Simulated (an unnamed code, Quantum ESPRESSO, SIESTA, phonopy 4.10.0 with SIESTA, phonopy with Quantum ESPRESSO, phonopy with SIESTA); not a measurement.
# BAs (F-43m): what a setting does to phonons from forces, part 2 of 2

Which setting is enough for the force constants of BAs (F-43m)?

Quantum ESPRESSO 7.5; DFT PBE, scalar-relativistic, plane waves, JTH PAW pseudopotentials (first level; the others are named where they enter).

So far, highest optical zone-centre mode (no LO-TO term) (cm⁻¹): step 5 (from forces to phonons, Quantum ESPRESSO PBE (own cell)) 677; step 7 (force constants by phonopy, energy shift 0.001 Ry) 693; step 10 (force constants by phonopy, energy shift 0.005 Ry) 689; step 13 (from forces to phonons, energy shift 0.01 Ry) 682; step 16 (from forces to phonons, energy shift 0.02 Ry) 668.

## 18. Forces on displaced atoms, energy shift 0.05 Ry

Contents of forces.py:

```python
import os
import numpy as np
from ase.io import read, write
from ase.units import Rydberg
from ase.calculators.siesta import Siesta
from ase.calculators.siesta.parameters import Species
from glob import glob

def calculator(label):
    return Siesta(label='siesta', directory=label, command='mpirun -n 4 siesta < PREFIX.fdf > PREFIX.out', xc='PBE', basis_set='DZP',
                  energy_shift=0.05 * Rydberg, mesh_cutoff=800 * Rydberg, spin='non-polarized', pseudo_path=os.path.abspath('pseudo'), symlink_pseudos=True,
                  species=[Species(symbol=e, basis_set='DZP', pseudopotential=e + '.psml') for e in ['B', 'As']],
                  fdf_arguments={'kgrid.MonkhorstPack': ['8 0 0 0.0', '0 8 0 0.0', '0 0 8 0.0'], 'SCF.DM.Tolerance': 1e-6, 'MaxSCFIterations': 200, 'SCF.MustConverge': True,
                                 'ElectronicTemperature': '0.01 eV', 'SCF.Mixer.Weight': 0.2, 'SCF.Mixer.History': 8, 'Diag.ParallelOverK': True,
                                 'Grid.CellSampling': ['0.5 0.5 0.0', '0.5 0.0 0.5', '0.0 0.5 0.5']})

forces = []
for name in sorted(glob('POSCAR-*')):
    atoms = read(name, format='vasp')
    atoms.calc = calculator(name.replace('POSCAR', 'disp'))
    forces.append(atoms.get_forces())
    print(name, 'energy', round(atoms.get_potential_energy(), 6), 'eV  largest force', round(float(abs(forces[-1]).max()), 5), 'eV/A', flush=True)
np.save('forces.npy', np.array(forces))
```

Contents of POSCAR:

```
B  As
 1.0000000000000000
     0.0000000000000000    2.4040569999999999    2.4040569999999999
     2.4040569999999999    0.0000000000000000    2.4040569999999999
     2.4040569999999999    2.4040569999999994    0.0000000000000000
 B   As 
   1   1
Direct
  0.0000000000000000  0.0000000000000000 -0.0000000000000000
  0.2500000000000001  0.2500000000000000  0.2500000000000000
```

Contents of displace.py:

```python
import phonopy
from phonopy.interface.calculator import read_crystal_structure, write_supercells_with_displacements

cell, info = read_crystal_structure('POSCAR', interface_mode='vasp')
ph = phonopy.Phonopy(cell, supercell_matrix=[1, 1, 1], primitive_matrix='P')
ph.generate_displacements(distance=0.02)
write_supercells_with_displacements('vasp', ph.supercell, ph.supercells_with_displacements)
ph.save('phonopy_disp.yaml')
print(len(ph.supercells_with_displacements), 'displaced supercells of', len(ph.supercell), 'atoms')
```

Command:

```bash
$ python displace.py
$ python forces.py
```

The largest force component is 0.23 eV/Å.

## 19. Force constants by phonopy, energy shift 0.05 Ry

Contents of phonons.py:

```python
import numpy as np
import phonopy

ph = phonopy.load('phonopy_disp.yaml', produce_fc=False, is_nac=False)
f = np.load('forces.npy')
ph.forces = f - f.mean(axis=1, keepdims=True)
ph.produce_force_constants()
ph.symmetrize_force_constants()
ph.run_qpoints([[0, 0, 0]])
print('THz', np.round(ph.qpoints.frequencies[0], 3))
ph.set_irreps([0, 0, 0], degeneracy_tolerance=0.05)
ph.show_irreps()
```

Command:

```bash
$ python phonons.py
```

The highest optical mode goes from 676.6 cm⁻¹ in the first run to 679.5 cm⁻¹ in the same cell.

## 20. The two compared: Quantum ESPRESSO PBE JTH PAW 40 (own cell) and SIESTA PBE DZP, shift 0.05 Ry

Modes are paired by rank here, not by symmetry.

Worked out from the results:

```yaml
root_mean_square_difference: 2.84 cm⁻¹
largest_difference: 2.84 cm⁻¹
```

Mode numbers are those of the first run; the acoustic modes at Γ are left out. Frequencies side by side, by row:

```
q (reciprocal lattice)  mode  Quantum ESPRESSO PBE JTH PAW 40 (own cell) (cm⁻¹)  SIESTA PBE DZP, shift 0.05 Ry (cm⁻¹)
                 0 0 0     4                                              676.6                                 679.5
                 0 0 0     5                                              676.6                                 679.5
                 0 0 0     6                                              676.6                                 679.5
```

The largest difference on the solved modes is 2.8 cm⁻¹, 0.42 % of the first level's highest frequency.

## 21. All levels side by side

Results are set side by side.

Optical modes at the zone centre, no LO-TO term. Levels:

```
                                     level  volume (Å³/atom)  highest (cm⁻¹)  median (cm⁻¹)  lowest optical (cm⁻¹)  imaginary modes
Quantum ESPRESSO PBE JTH PAW 40 (own cell)             13.89           676.6          676.6                  676.6                0
            SIESTA PBE DZP, shift 0.001 Ry             13.89           693.3          693.3                  693.3                0
            SIESTA PBE DZP, shift 0.005 Ry             13.89           688.6          688.6                  688.6                0
             SIESTA PBE DZP, shift 0.01 Ry             13.89           681.7          681.7                  681.7                0
             SIESTA PBE DZP, shift 0.02 Ry             13.89           668.3          668.3                  668.3                0
             SIESTA PBE DZP, shift 0.05 Ry             13.89           679.5          679.5                  679.5                0
```

The highest mode spans 668.3 to 693.3 cm⁻¹ over the rows.

## 22. Summary of results

```
space group after relaxation                                                : F-43m
highest and lowest optical mode, Quantum ESPRESSO PBE JTH PAW 40 (own cell) : 677 and 677 cm⁻¹
highest and lowest optical mode, SIESTA PBE DZP, shift 0.001 Ry             : 693 and 693 cm⁻¹
highest and lowest optical mode, SIESTA PBE DZP, shift 0.005 Ry             : 689 and 689 cm⁻¹
highest and lowest optical mode, SIESTA PBE DZP, shift 0.01 Ry              : 682 and 682 cm⁻¹
highest and lowest optical mode, SIESTA PBE DZP, shift 0.02 Ry              : 668 and 668 cm⁻¹
highest and lowest optical mode, SIESTA PBE DZP, shift 0.05 Ry              : 680 and 680 cm⁻¹
highest optical zone-centre mode (no LO-TO term) (first level)              : 676.6 cm⁻¹
```

What this shows: Beside shift 0.001 Ry, shift 0.005 Ry holds all modes within the tolerance of 7 cm⁻¹, while shift 0.02 Ry moves one by 25.0 cm⁻¹. Against the plane-wave reference shift 0.001 Ry misses by 2.5 % of its highest frequency (root mean square), an offset that the series doesn't resolve (program, basis, potentials); shift 0.05 Ry comes nearer, at 0.42 %. With Quantum ESPRESSO PBE the optical modes of BAs at the zone centre lie at 677 cm⁻¹, so it is stable at Γ. Without the LO-TO term the highest polar mode is the transverse one. No row of the table has an imaginary mode at the zone centre; other wavevectors were not solved. All members share one cell. These are harmonic frequencies at zero temperature: anharmonic shifts and linewidths and thermal expansion are left out.

[Host names and launcher messages were left out of these logs when they were recorded.]

[Logs are printed without paths, hosts, clocks, repeated set-up lines and the standing remarks that a program may print on its own settings, such as how far it seeks lower states.]

[Hosts, paths, dates, database ids (printed as entryN), source tags and the programs' standing remarks are cut or masked in the printed files.]
